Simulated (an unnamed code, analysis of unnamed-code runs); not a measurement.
**V_K centre in BaF2: hyperfine coupling, HSE06 on PBE structures**

How near does this set-up come to the measured hyperfine coupling? Subject: V_K centre in BaF2. Set-up: HSE06 on PBE structures, 96-site cell, PBE lattice, 420 eV, k: 2x2x2 shifted 0.5 0.5 0.5 then the zone centre alone. The model is a cell of 96 host atoms. The isotropic coupling follows from the spin density at the nucleus, the nuclear g-factor and the total spin. Exact exchange opens the gap, stiffens bonds and lessens the self-interaction error, at many times the cost.

**The experiment.** 19F of the F2- molecule, contact part, printed as 269 G: 753.9 MHz, by EPR (spin resonance) (quoted in “Geometry and charge distribution of H centres in the fluorite structure”, 1981, S Parker, K S Song, C R A Catlow and A M Stoneham, quoting earlier work (1974)). The calculation is set beside it at the end.

Program: the unnamed code. Level of theory: plane-wave PAW DFT, PBE; relaxation of all atoms of a defect supercell. Results are calculated unless marked as measured.

In doubt: the hybrid run may have settled on a false gap or state (step 3), so the values of those runs are not to be relied on.

### Step 1. The starting structure

The cell holds 96 atoms: 32 Ba and 64 F. Its edges and angles: a = 12.492 Å, b = 12.492 Å, c = 12.492 Å, α = 90.0°, β = 90.0°, γ = 90.0°. It derives from BaF2 (space group Fm-3m). Nearest the centre at fractional (0.250, 0.375, 0.375): F12 at 0.99 Å, F6 at 0.99 Å, Ba16 at 2.21 Å, Ba27 at 2.21 Å, F9 at 3.49 Å, F10 at 3.49 Å, F8 at 3.49 Å, F7 at 3.49 Å. The cell carries charge +1.

The host's primitive cell comes from a first run (plane-wave PAW DFT, PBE; relaxation of the host's cell and atoms): vectors of 4.417, 4.417 and 4.417 Å. That is 20.31 Å³ an atom, 2.2 % over the diffraction cell's volume. The supercell is built on it.

### Step 2. Relaxation, charge +1

Every later number rests on the structure around the defect, so the atoms are relaxed at the host's lattice first.

Input file relax/input.yaml:

```yaml
relax:
  f_tol: 0.02
  max_steps: 80
  escape_saddle: false
crystal:
  lattice:
    - [12.49198254, 0.0, 0.0]
    - [0.0, 12.49198254, 0.0]
    - [0.0, 0.0, 12.49198254]
  atoms:
    - { symbol: Ba, position: [0.0, 0.0, 0.0] }
    - { symbol: Ba, position: [0.0, 0.25, 0.25] }
    - { symbol: Ba, position: [0.25, 0.0, 0.25] }
    - { symbol: Ba, position: [0.25, 0.25, 0.0] }
    - { symbol: F, position: [0.125, 0.125, 0.125] }
    - { symbol: F, position: [0.171029523, 0.375, 0.375] }
    - { symbol: F, position: [0.375, 0.125, 0.375] }
    - { symbol: F, position: [0.375, 0.375, 0.125] }
    - { symbol: F, position: [0.125, 0.125, 0.375] }
    - { symbol: F, position: [0.125, 0.375, 0.125] }
    - { symbol: F, position: [0.375, 0.125, 0.125] }
    - { symbol: F, position: [0.328970477, 0.375, 0.375] }
[... 1 atom line left out ...]
    - { symbol: Ba, position: [0.0, 0.25, 0.75] }
[... 1 atom line left out ...]
    - { symbol: Ba, position: [0.25, 0.25, 0.5] }
    - { symbol: F, position: [0.125, 0.125, 0.625] }
[... 2 atom lines left out ...]
    - { symbol: F, position: [0.375, 0.375, 0.625] }
[... 1 atom line left out ...]
    - { symbol: F, position: [0.125, 0.375, 0.625] }
    - { symbol: F, position: [0.375, 0.125, 0.625] }
[... 1 atom line left out ...]
    - { symbol: Ba, position: [0.0, 0.5, 0.0] }
    - { symbol: Ba, position: [0.0, 0.75, 0.25] }
    - { symbol: Ba, position: [0.25, 0.5, 0.25] }
[... 1 atom line left out ...]
    - { symbol: F, position: [0.125, 0.625, 0.125] }
[... 1 atom line left out ...]
    - { symbol: F, position: [0.375, 0.625, 0.375] }
[... 1 atom line left out ...]
    - { symbol: F, position: [0.125, 0.625, 0.375] }
[... 1 atom line left out ...]
    - { symbol: F, position: [0.375, 0.625, 0.125] }
[... 1 atom line left out ...]
    - { symbol: Ba, position: [0.0, 0.5, 0.5] }
[... 1 atom line left out ...]
    - { symbol: Ba, position: [0.25, 0.5, 0.75] }
    - { symbol: Ba, position: [0.25, 0.75, 0.5] }
    - { symbol: F, position: [0.125, 0.625, 0.625] }
[... 5 atom lines left out ...]
    - { symbol: F, position: [0.375, 0.625, 0.625] }
[... 2 atom lines left out ...]
    - { symbol: Ba, position: [0.5, 0.25, 0.25] }
[... 3 atom lines left out ...]
    - { symbol: F, position: [0.625, 0.375, 0.375] }
    - { symbol: F, position: [0.875, 0.125, 0.375] }
    - { symbol: F, position: [0.875, 0.375, 0.125] }
    - { symbol: F, position: [0.625, 0.125, 0.375] }
    - { symbol: F, position: [0.625, 0.375, 0.125] }
[... 1 atom line left out ...]
    - { symbol: F, position: [0.875, 0.375, 0.375] }
    - { symbol: Ba, position: [0.5, 0.0, 0.5] }
    - { symbol: Ba, position: [0.5, 0.25, 0.75] }
[... 5 atom lines left out ...]
    - { symbol: F, position: [0.875, 0.375, 0.625] }
[... 1 atom line left out ...]
    - { symbol: F, position: [0.625, 0.375, 0.625] }
[... 2 atom lines left out ...]
    - { symbol: Ba, position: [0.5, 0.5, 0.0] }
    - { symbol: Ba, position: [0.5, 0.75, 0.25] }
[... 4 atom lines left out ...]
    - { symbol: F, position: [0.875, 0.625, 0.375] }
[... 1 atom line left out ...]
    - { symbol: F, position: [0.625, 0.625, 0.375] }
[... 3 atom lines left out ...]
    - { symbol: Ba, position: [0.5, 0.5, 0.5] }
[... 10 atom lines left out ...]
    - { symbol: F, position: [0.875, 0.875, 0.875] }
total_charge: 1
basis:
  ecutwfc: 420
  xc_grid: 2
hamiltonian:
  xc: pbe
kpoints:
  mp_grid: { grid: [2, 2, 2], shift: [0.5, 0.5, 0.5] }
magnetization:
  spin_polarized: true
  initial_magnetization: 1
  spin_locking: { lock_magnetization: hard }
scf:
  occupations: { method: fermi_dirac, width: 0.01 }
  max_iter: 120
output:
  forces: true
checkpoint:
  write: "../relax.run"
  compress: false
  write_wavefunctions: true
  write_every: 100000
```

Run with:

```sh
> dft run input.yaml --threads 32 --pin off --max-ram 131891MiB --backend cuda --events-out ev --progress --plain --runs-dir out
```

Numbers of over 12 decimals in the logs are rounded to 6 here.

Log:

```text
[... repeated set-up lines and file paths are left out, and long positions are rounded to six places ...]
Engine: dft, aarch64-unknown-linux-gnu
Pseudopotentials: kind: paw
Pseudopotential: Ba, paw, valence charge 10, recommended cutoff 420 eV (normal), Ba.paw
Pseudopotential: F, paw, valence charge 7, recommended cutoff 420 eV (normal), F.paw
Functional definition: PBE
  parameter kappa = 0.804
  parameter beta = 0.066725
  exchange = pbe_x(kappa = kappa, mu = beta*pi^2/3)
  correlation = pbe_c(beta = beta)
[...]
Crystal: 96 atoms, lattice volume = 1949.369 Å³
Basis set: ecut = 420 eV, 38089 PW (Γ), exchange–correlation on 180×180×180 points (8 copies of the dense FFT grid, shifted against one another)
Bands: 480, of which v1, the nominal top of the filled ones, is band 384 counted from 1 (383 counted from 0)
Symmetry: 8 space group operations
Space group: Cmmm (ITA 65), of the structure as read, at distance tolerance 1.2e-4 Å
Magnetic group: BNS 65.481 (UNI 579), of the structure as read, at distance tolerance 1.2e-4 Å
k-points: 2 of 8
Non-local potential: Ba, projectors of the file, l = 0: 3, l = 1: 2, l = 2: 2, l = 3: 2
Non-local potential: F, projectors of the file, l = 0: 2, l = 1: 2, l = 2: 1
PAW form: soft (Blöchl's): semilocal exchange-correlation on the pseudo side does not see the compensation charge
PAW one-centre angular grid: Ba, 194 points (default); XC on 64 Gauss nodes
PAW one-centre angular grid: F, 110 points (default); XC on 64 Gauss nodes
Initial density: superposition of atomic densities (chi_scale 0.1, normalization cell, long waves kept (reshape's long-wave potential 0.08 eV rms))
Starting moments: Σ|m| = 1 μB on 96 of 96 sites
Initial wavefunctions: pseudopotential atomic-orbital guess
[...]
Functional: x = pbe(κ = 0.804, μ = 0.219515), c = pbe(β = 0.066725)
SCF iter   1: F=—  HF=-242409.544120 eV  |Δ(HF+E_count)|=         —  Δρ=7.04e-2 (↑6.86e-2 ↓7.04e-2)  dr2=3.43e2  dr2_m=7.41e-1  M=1.000 μB ∫|m|=1.129 μB  Hψ=9660
preconditioner: auto → Resta (q_TF=auto, 2.335 Å⁻¹)  ε∞=3.8  [insulator: Δε(μ)=1.148 eV  Ē_g=13.277 eV  σ=0.010 eV  W_gap=1.00  n_scr=436 (ndim 8)  ℏωp=22.3 eV  f_vac=0.000  D(μ)=0.00/eV (n_scr^D=0)  ε∞_Penn≈3.8]
spin=Collinear: Resta preconditioning applied to the charge; magnetization (m = ρ↑ − ρ↓) channel mixes plain (no charge-response kernel on spin).
SCF iter   2: F=—  HF=-242334.315313 eV  |Δ(HF+E_count)|=    7.52e1  Δρ=1.99e-2 (↑1.76e-2 ↓1.99e-2)  dr2=4.93e1  dr2_m=6.25e-1  M=1.000 μB ∫|m|=1.100 μB  Hψ=4444
[...]
SCF iter  24: F=-242318.600569 eV  HF=-242318.600569 eV  |Δ(HF+E_count)|=   2.05e-8  Δρ=2.07e-6 (↑3.01e-7 ↓2.07e-6)  dr2=1.09e-7  dr2_m=1.92e-8  M=1.000 μB ∫|m|=1.066 μB  Hψ=1950
SCF 1 converged in 24 iterations: F = -242318.600569 eV  dr2 = 1.09e-7
  greatest PAW one-centre occupation: 0.955 electrons in one spin orbital (limit 2), on the Ba atom at site 26 (counted from 0), in its partial waves of l = 0
relax step   1: F+E_penalty+E_count = -242318.60056919 eV  Δ(F+E_penalty+E_count) = +0.000e0 eV  max|allowed force component| = 3.087e0 eV/Å  Δτ_max = 0.0000 Å  (24 SCF iters, dr2 threshold 1.00e-5 eV, accepted)
[... the SCF cycles and remarks between the steps are left out from here to the last step ...]
relax step   2: F+E_penalty+E_count = -242319.50976138 eV  Δ(F+E_penalty+E_count) = -9.092e-1 eV  max|allowed force component| = 5.114e-1 eV/Å  Δτ_max = 0.1999 Å  (12 SCF iters, dr2 threshold 1.00e-4 eV, accepted)
relax step   3: F+E_penalty+E_count = -242319.59875179 eV  Δ(F+E_penalty+E_count) = -8.899e-2 eV  max|allowed force component| = 3.659e-1 eV/Å  Δτ_max = 0.0752 Å  (14 SCF iters, dr2 threshold 1.63e-5 eV, accepted)
relax step   4: F+E_penalty+E_count = -242319.86291468 eV  Δ(F+E_penalty+E_count) = -2.642e-1 eV  max|allowed force component| = 4.552e-1 eV/Å  Δτ_max = 0.2000 Å  (22 SCF iters, dr2 threshold 8.37e-6 eV, accepted)
relax step   5: F+E_penalty+E_count = -242319.99266014 eV  Δ(F+E_penalty+E_count) = -1.297e-1 eV  max|allowed force component| = 8.369e-2 eV/Å  Δτ_max = 0.2000 Å  (14 SCF iters, dr2 threshold 1.00e-4 eV, accepted)
relax step   6: F+E_penalty+E_count = -242320.01654895 eV  Δ(F+E_penalty+E_count) = -2.389e-2 eV  max|allowed force component| = 2.804e-3 eV/Å  Δτ_max = 0.0351 Å  (12 SCF iters, dr2 threshold 4.38e-7 eV, accepted)
[...]
iter 1 solved again at ethr=4.63e-11 eV; its pass at ethr=3.10e-3 eV (dr2=3.55e-7 eV) is discarded
SCF iter   1: F=—  HF=-242320.016549 eV  |Δ(HF+E_count)|=         —  Δρ=3.05e-6 (↑1.75e-6 ↓3.05e-6)  dr2=3.54e-7  dr2_m=1.69e-8  M=1.000 μB ∫|m|=1.046 μB  Hψ=5324
[...]
SCF iter   2: F=—  HF=-242320.016549 eV  |Δ(HF+E_count)|=   3.95e-8  Δρ=1.70e-6 (↑1.15e-6 ↓1.70e-6)  dr2=1.21e-7  dr2_m=4.72e-9  M=1.000 μB ∫|m|=1.046 μB  Hψ=2294
SCF iter   3: F=-242320.016549 eV  HF=-242320.016549 eV  |Δ(HF+E_count)|=   2.70e-8  Δρ=9.75e-7 (↑8.76e-7 ↓9.75e-7)  dr2=4.75e-8  dr2_m=8.69e-10  M=1.000 μB ∫|m|=1.046 μB  Hψ=4173
SCF 7 converged in 3 iterations: F = -242320.016549 eV  dr2 = 4.75e-8
relax step   7: F+E_penalty+E_count = -242320.01654916 eV  Δ(F+E_penalty+E_count) = -2.141e-7 eV  max|allowed force component| = 2.900e-3 eV/Å  Δτ_max = 0.0000 Å  (3 SCF iters, accepted)
[...]
NSCF: frozen V_eff on 2 k-points
the band table was solved once a step of the walk had ended and its energy, with any forces and stress, was formed, with the checks that follow a solve (9665 applications of the Hamiltonian). They found nothing against the state; [...]
SCF converged after 3 iterations
Magnetization: 1.0000 μB (384.0000 up, 383.0000 down)
Absolute magnetization: 1.0456 μB (∫|ρ↑−ρ↓|, with the PAW one-centre terms)
Spin contamination: 0.0001 ħ² per cell (⟨S²⟩ above its minimum at these occupations)
Per-site moments (μB) at R_I (Å): [(0.0008324, 1.115163), (0.00082838, 1.114951), (0.000829068, 1.115468), [... 6 left out ...]
Free energy (F): -242320.016549 eV
Harris-Foulkes:  -242320.016549 eV  (|F-HF|=7.21e-8)
Internal energy: -242319.982634 eV  (E = F + TS)
E sigma→0 (E₀):  -242319.999591 eV
Entropy (-TS):   -0.033916 eV (-0.353 meV/atom)
Fermi energy:    2.881924 (↑ 6.438586, ↓ 2.881924) eV
--- Per-component energies (eV) ---
  E_band       = -3432.773029
  E_kinetic    = 18642.959203
  E_local      = -50076.499356  (includes V_loc(G=0)·N_el)
  E_nonlocal   = 6509.259649
  E_hartree    = 18904.234653
  E_xc         = -10546.353551
  E_vxc        = -10959.930482  (∫ρ·V_xc dr)
  E_paw        = -180045.920130  (= ΣΔE_a)
  E_vpaw       = -5357.162886  (= ΣTr[D̂ρ^β])
  E_aug_tail   = 0.131793  (compensation charges beyond the density's cutoff)
  E_ewald      = -45707.794896
  E_smearing   = -0.033916  (= −TS)
  E_closure    = -0.000000  (closes the sum)
  E_deformation_potential = 14.476490  (in the stress; not in F)
  Σ components = -242320.016549   (vs F -242320.016549, Δ=0.00e0)
--- Forces (eV/Å), atoms counted from 1 ---
  atom   1  Ba     0.00174388     0.00001243     0.00001243
  atom   2  Ba    -0.00290012    -0.00167272    -0.00167272
  [... 3 atoms left out ...]
  atom   6  F     -0.00208504    -0.00000000     0.00000000
  [... 90 more lines of this table ...]
  max |Σ_I F_I| component: 6.07e-18 eV/Å
--- Band table (eV) ---
  k-point 0 ↑: bands = ["-20.0792", "-20.0169", "-20.0166", "-20.0163", "-19.9708", "-19.9705", "-19.9702", "-19.9424", "-19.9241", [... rest cut ...]
  k-point 1 ↑: bands = ["-20.0792", "-20.0167", "-20.0165", "-20.0165", "-19.9706", "-19.9704", "-19.9704", "-19.9424", "-19.9240", [... rest cut ...]
--- Relaxed structure (7 steps of the walk, 7 accepted, 0 SCFs on fresh bases) ---
  F+E_penalty+E_count = -242320.01654916 eV   max|allowed force component| = 2.900e-3 eV/Å
  atoms:
    - { symbol: Ba, position: [-4.307839417268854e-5, 6.393553226329941e-5, 6.393553226329941e-5] }
    - { symbol: Ba, position: [7.675117509758399e-5, 0.250095, 0.250095] }
    [... 3 atoms left out ...]
    - { symbol: F, position: [0.125153, 0.375000, 0.375000] }
  [... 90 more lines of this table ...]
```

The job ended after 13 s (1 × NVIDIA GB200 with 32 threads of Arm Neoverse V2, shared host; peak memory 4.2 GiB).

Relaxation path:

| step | energy less that of the first step (eV) | largest force component (eV/Å) |
| --- | --- | --- |
| 1 | 0.0000 | 3.0873 |
| 2 | -0.9092 | 0.5114 |
| 3 | -0.9982 | 0.3659 |
| 4 | -1.2623 | 0.4552 |
| 5 | -1.3921 | 0.0837 |
| 6 | -1.4160 | 0.0028 |
| 7 | -1.4160 | 0.0029 |

Forces are held to the 8 operations that the run works with; a distortion that breaks them can't arise in this run.

The atoms that moved most (Å):

| atom | dx | dy | dz | length |
| --- | --- | --- | --- | --- |
| F12 | 0.573 | 0.000 | 0.000 | 0.573 |
| F6 | -0.573 | 0.000 | 0.000 | 0.573 |

Neighbours of the ideal centre at the end:

| atom | distance (Å) |
| --- | --- |
| F6 | 1.560 |
| F12 | 1.560 |
| Ba16 | 2.210 |
| Ba27 | 2.210 |
| F9 | 3.492 |
| F10 | 3.492 |
| F8 | 3.492 |
| F7 | 3.492 |
| F22 | 3.492 |
| F31 | 3.492 |
| F20 | 3.492 |
| F33 | 3.492 |

Among the bonds that opened: F12–F6 1.97 to 3.12 Å.

This step gave:

```yaml
free_energy: -242320.0165 eV
smearing_term_ts: 0.03392 eV
total_moment: 1.0000 μB
integral_of_the_absolute_spin_density: 1.046 μB
spin_contamination: 1.10e-4
```

The relaxation ends 15 meV an atom lower, with a largest force component of 0.0029 eV/Å.

### Step 3. Contact spin densities

The relaxed structure is kept, and the final numbers are taken at the final level and k-points.

This step: plane-wave PAW DFT, HSE06; single point of a defect supercell on the structure relaxed with PBE.

Input file point/input.yaml:

```yaml
crystal:
  lattice:
    - [12.49198254, 0.0, 0.0]
    - [0.0, 12.49198254, 0.0]
    - [0.0, 0.0, 12.49198254]
  atoms:
    - { symbol: Ba, position: [-4.3078e-05, 6.3936e-05, 6.3936e-05] }
    - { symbol: Ba, position: [7.6751e-05, 0.250095283, 0.250095283] }
[... 3 atom lines left out ...]
    - { symbol: F, position: [0.125153125, 0.375, 0.375] }
    - { symbol: F, position: [0.37502168, 0.125004464, 0.375144636] }
    - { symbol: F, position: [0.37502168, 0.375144636, 0.125004464] }
    - { symbol: F, position: [0.12497832, 0.125004464, 0.375144636] }
    - { symbol: F, position: [0.12497832, 0.375144636, 0.125004464] }
[... 1 atom line left out ...]
    - { symbol: F, position: [0.374846875, 0.375, 0.375] }
[... 3 atom lines left out ...]
    - { symbol: Ba, position: [0.25, 0.249888839, 0.500111161] }
[... 3 atom lines left out ...]
    - { symbol: F, position: [0.37502168, 0.374855364, 0.624995536] }
[... 1 atom line left out ...]
    - { symbol: F, position: [0.12497832, 0.374855364, 0.624995536] }
[... 4 atom lines left out ...]
    - { symbol: Ba, position: [0.25, 0.500111161, 0.249888839] }
[... 3 atom lines left out ...]
    - { symbol: F, position: [0.37502168, 0.624995536, 0.374855364] }
[... 1 atom line left out ...]
    - { symbol: F, position: [0.12497832, 0.624995536, 0.374855364] }
[... 62 atom lines left out ...]
    - { symbol: F, position: [0.875068581, 0.875, 0.875] }
total_charge: 1
basis:
  ecutwfc: 420
  xc_grid: 2
hamiltonian:
  xc: hse06
kpoints:
  mp_grid: { grid: [1, 1, 1] }
magnetization:
  spin_polarized: true
  initial_magnetization: 1
  spin_locking: { lock_magnetization: hard }
scf:
  occupations: { method: fermi_dirac, width: 0.01 }
  max_iter: 120
output:
  forces: true
  efg: {}
  eigenvalues: true
checkpoint:
  read: "../relax.run"
```

Log:

```text
[...]
Warning: checkpoint.read: hamiltonian.xc differs: saved pbe, current hse06; the SCF iterates under this deck's functional from the saved state
Ba: output.efg is read without spin–orbit coupling, which moves field gradients at and beside such atoms by some per cent and up to a factor of two; PAW files take it under magnetization.noncollinear and magnetization.spin_orbit
[...]
Crystal: 96 atoms, lattice volume = 1949.369 Å³
Basis set: ecut = 420 eV, 38089 PW (Γ), exchange–correlation on 180×180×180 points (8 copies of the dense FFT grid, shifted against one another)
Bands: 480, of which v1, the nominal top of the filled ones, is band 384 counted from 1 (383 counted from 0)
[... 1 set-up line as in the run before ...]
[...]
k-points: 1
[...]
Starting moments: Σ|m| = 1 μB on 96 of 96 sites; this step starts from the density that it was given
[...]
Magnetization: 1.0000 μB (384.0000 up, 383.0000 down)
Absolute magnetization: 1.2074 μB (∫|ρ↑−ρ↓|, with the PAW one-centre terms)
[...]
Per-site moments (μB) at R_I (Å): [(-0.000480694, 1.115163), (-0.000476521, 1.114951), (0.00217096, 1.115468), [... 6 left out ...]
Free energy (F): -242463.940983 eV
Frozen-core exchange: fock
[...]
Internal energy: -242463.940299 eV  (E = F + TS)
E sigma→0 (E₀):  -242463.940641 eV
Entropy (-TS):   -0.000685 eV (-0.007 meV/atom)
Fermi energy:    1.460254 (↑ 5.703266, ↓ 1.460234) eV
[...]
--- Forces (eV/Å), atoms counted from 1 ---
  atom   1  Ba     0.00095091     0.00072881     0.00072881
  atom   2  Ba    -0.00186638    -0.00176230    -0.00176230
  [... 3 atoms left out ...]
  atom   6  F      0.00531649     0.00000000     0.00000000
  [... 90 more lines of this table ...]
  max |Σ_I F_I| component: 1.21e-17 eV/Å
--- PAW observables at the nuclei: V_zz in 10²¹ V/m², potentials from the cell's mean, atoms counted from 1 ---
  [...]
--- Band table (eV) ---
[...]
```

The job ended after 1.7 min (1 × NVIDIA GB200 with 32 threads; peak memory 3.3 GiB; 4.7 min of CPU time).

Numbers from this step:

```yaml
free_energy: -242463.9410 eV
smearing_term_ts: 6.85e-4 eV
total_moment: 1 μB
integral_of_the_absolute_spin_density: 1.207 μB
spin_contamination: 7.41e-4
```

The atoms' spheres hold 1.08 of the 1 μB, none over 0.02 μB.

Contact couplings A = (2/3) μ0 ge μB gN μN ρs / (2S h), for each element's most abundant magnetic isotope:

| atom | isotope | distance from the centre (Å) | contact spin density (e/Å³) | A (MHz) |
| --- | --- | --- | --- | --- |
| F42 | 19F | 8.97 | 0.0134 | 8.3 |
| F48 | 19F | 8.97 | 0.0134 | 8.3 |
| F66 | 19F | 7.81 | 0.0130 | 8.1 |
| F72 | 19F | 7.81 | 0.0130 | 8.1 |
| F78 | 19F | 7.81 | 0.0130 | 8.1 |
| F84 | 19F | 7.81 | 0.0130 | 8.1 |
| F54 | 19F | 4.68 | 0.0130 | 8.1 |
| F60 | 19F | 4.68 | 0.0130 | 8.1 |
| F18 | 19F | 6.44 | 0.0130 | 8.1 |
| F24 | 19F | 6.44 | 0.0130 | 8.1 |

### Step 4. Outcome

* 19F of the F2- molecule, contact part: 7.7 MHz
* integral of the absolute spin density: 1.21 μB
* time of the whole chain: 1.9 min on 32 threads and a graphics card

**Reading.** 19F of the F2- molecule, contact part: computed 7.7 MHz, measured 753.9 MHz; 746.2 MHz (99 %) below the measurement. The spin is not held on one site here (at most 0.02 μB on an atom), so the state computed is not the localised centre that was measured. Only the isotropic (Fermi contact) part is computed, with core polarisation; no vibrational averaging. Limits: the zone centre alone is a coarse sampling for this cell; the structure comes from another functional than the final numbers.

[Logs are printed without paths, hosts, clocks, repeated set-up lines and the standing remarks that a program may print on its own settings, such as how far it seeks lower states.]

[Hosts, paths, dates, database ids (printed as entryN), source tags and the programs' standing remarks are cut or masked in the printed files.]

[For some hosts the program warned that the k-mesh of the response run may be too coarse for force constants and the static dielectric constant; such warnings are not shown here.]
